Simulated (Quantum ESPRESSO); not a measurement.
# HfN (Fm-3m): mode Grüneisen parameters from a pressure series

How do the zone-centre modes of HfN (Fm-3m) shift under hydrostatic pressure?

Main program and level: Quantum ESPRESSO 7.5; DFT LDA, scalar-relativistic, plane waves, PseudoDojo norm-conserving pseudopotentials.

The database entry behind the starting cell differs from later determinations by our own check (about 0.3 % short), so it need not match the best structure at ambient conditions.

## (1) The relaxed structure

Symmetry: Fm-3m, No. 225, cubic system. Conventional cell: a = 4.447 Å, b = 4.447 Å, c = 4.447 Å, α = 90.00°, β = 90.00°, γ = 90.00°. Nearest to Hf lie 6 N at 2.22 Å. N has 6 Hf at 2.22 Å nearest. Farther neighbours and most contacts between anions are not listed.

Structure file:

```cif
data_structure
_symmetry_space_group_name_H-M 'Fm-3m'
_symmetry_Int_Tables_number 225
_cell_length_a 4.4467
_cell_length_b 4.4467
_cell_length_c 4.4467
_cell_angle_alpha 90.000
_cell_angle_beta 90.000
_cell_angle_gamma 90.000
_cell_volume 87.93
loop_
_atom_site_label
_atom_site_type_symbol
_atom_site_symmetry_multiplicity
_atom_site_Wyckoff_symbol
_atom_site_fract_x
_atom_site_fract_y
_atom_site_fract_z
_atom_site_occupancy
Hf1 Hf 4 a 0.00000 0.00000 0.00000 1
N1 N 4 b 0.00000 0.50000 0.00000 1
```

This is the cell after its relaxation at this level of theory, not the database cell from which that began.

## (2) Runs at several pressures

At each target pressure cell and atoms are relaxed, then the response at Γ is solved (no LO-TO term, no sum rule). Modes are followed by their symmetry labels, the optical ones numbered from below. Cutoff 92 Ry, k mesh 16×16×16, smeared occupations. The relaxations use a cutoff a fifth higher.

From the response at 16 GPa:

Output:

```text
[banners, grids, parts of the stress and lines that vanish by symmetry left out]
Program PHONON v.7.5
     Reading xml data from directory:

[...]
Exchange-correlation= PW
                           (   1   4   0   0   0   0   0)
[...]
kinetic-energy cut-off    =      92.0000  Ry
     charge density cut-off    =     368.0000  Ry
     convergence threshold     =      1.0E-18
[...]
Exchange-correlation= PW
                           (   1   4   0   0   0   0   0)
[...]
q = (   0.0000000   0.0000000   0.0000000 )
     49 Sym.Ops. (with q -> -q+G )
     G cutoff =  638.0446  (  16865 G-vectors)     FFT grid: ( 36, 36, 36)
     number of k points=   145  Marzari-Vanderbilt smearing, width (Ry)=  0.0200
[...]
Mode symmetry, O_h (m-3m)  point group:
[...]
Representation #   1 modes #   1   2   3
[...]
End of self-consistent calculation
     Convergence has been achieved
     Representation #   2 modes #   4   5   6
[...]
End of self-consistent calculation
     Convergence has been achieved
[...]
q = (    0.000000000   0.000000000   0.000000000 )
[...]
freq (    1) =       0.022801 [THz] =       0.760558 [cm-1]
     freq (    2) =       0.022801 [THz] =       0.760558 [cm-1]
     freq (    3) =       0.022801 [THz] =       0.760558 [cm-1]
     freq (    4) =      17.209650 [THz] =     574.052120 [cm-1]
     freq (    5) =      17.209650 [THz] =     574.052120 [cm-1]
     freq (    6) =      17.209650 [THz] =     574.052120 [cm-1]
[...]
Mode symmetry, O_h (m-3m)  point group:
     freq (   1-   3) =          0.8  [cm-1]   --> T_1u G_15  G_4- I
     freq (   4-   6) =        574.1  [cm-1]   --> T_1u G_15  G_4- I

   JOB DONE.
```

The run near 8.0 GPa is held back.

```csv
pressure (GPa),volume (Å³/atom),T1u (cm⁻¹)
-4.00,11.136,513.47
-0.04,10.991,526.68
3.99,10.853,539.43
7.99,10.725,?
11.99,10.604,563.01
15.99,10.490,574.05
```

## (3) The fit

With u = ln(V/V₀), counted from the first relaxed cell, a cubic through P(u) has the slope −B at u = 0, which gives B = 311 GPa. Polynomials ln ω = ln ω₀ − γ u + c u² + d u³ through the other rows give γ, and the pressure coefficient is dω/dP = γ ω₀ / B. The held-back run has u = -0.0245.

```csv
mode,ω₀ (cm⁻¹),γ,c,d,dω/dP (cm⁻¹/GPa),secant from -4 to 4 GPa,predicted at 8.0 GPa
T1u,526.7,1.914,-1.55,-1.6,3.24,3.25,551.5
```

## (4) The run that was held back

Output:

```text
[banners, grids, parts of the stress and lines that vanish by symmetry left out]
[banner, memory and clock lines left out]
Program PHONON v.7.5

[...]
Exchange-correlation= PW
                           (   1   4   0   0   0   0   0)
[...]
kinetic-energy cut-off    =      92.0000  Ry
     charge density cut-off    =     368.0000  Ry
     convergence threshold     =      1.0E-18
[...]
Exchange-correlation= PW
                           (   1   4   0   0   0   0   0)
[...]
q = (   0.0000000   0.0000000   0.0000000 )
     49 Sym.Ops. (with q -> -q+G )
     G cutoff =  647.5369  (  17153 G-vectors)     FFT grid: ( 36, 36, 36)
     number of k points=   145  Marzari-Vanderbilt smearing, width (Ry)=  0.0200
[...]
Mode symmetry, O_h (m-3m)  point group:
[...]
Representation #   1 modes #   1   2   3
[...]
End of self-consistent calculation
     Convergence has been achieved
     Representation #   2 modes #   4   5   6
[...]
End of self-consistent calculation
     Convergence has been achieved
[...]
q = (    0.000000000   0.000000000   0.000000000 )
[...]
freq (    1) =       0.023405 [THz] =       0.780706 [cm-1]
     freq (    2) =       0.023405 [THz] =       0.780706 [cm-1]
     freq (    3) =       0.023405 [THz] =       0.780706 [cm-1]
     freq (    4) =      16.533126 [THz] =     551.485712 [cm-1]
     freq (    5) =      16.533126 [THz] =     551.485712 [cm-1]
     freq (    6) =      16.533126 [THz] =     551.485712 [cm-1]
[...]
Mode symmetry, O_h (m-3m)  point group:
     freq (   1-   3) =          0.8  [cm-1]   --> T_1u G_15  G_4- I
     freq (   4-   6) =        551.5  [cm-1]   --> T_1u G_15  G_4- I
```

It gives 551.49 (T1u) cm⁻¹; the miss is 0.00 cm⁻¹.

## (5) Outcome

```
pressure coefficient of T1u : 3.24 cm⁻¹/GPa
bulk modulus                : 311 GPa
```

The T1u mode of HfN (Fm-3m) shifts by 3.2 cm⁻¹ a GPa at zero pressure. Runs of the series that gave no result are left out: press20-relax (not converged). These are harmonic values at zero temperature for the structure held in this symmetry; a run at Γ can't show instabilities elsewhere in the zone, and a change of phase was not looked for.

Measured cost of this study's runs, whether or not they are used above (LDA, HfN, 2 atoms, k-mesh 16×16×16, cutoff 92 Ry), all on 8 MPI ranks of Arm Neoverse V1, shared host:

| program | run | runs | wall time |
| --- | --- | --- | --- |
| Quantum ESPRESSO's pw.x | SCF | 6 | 12 to 15 s each |
| Quantum ESPRESSO's ph.x | phonons by linear response | 6 | 2 to 2.5 min each |

Each time is that of one step. Some steps read the files of earlier runs, which need not all be listed here.

[Host names and launcher messages were left out of these logs when they were recorded.]

[Logs are printed without paths, hosts, clocks, repeated set-up lines and the standing remarks that a program may print on its own settings, such as how far it seeks lower states.]

[Hosts, paths, dates, database ids (printed as entryN), source tags and the programs' standing remarks are cut or masked in the printed files.]
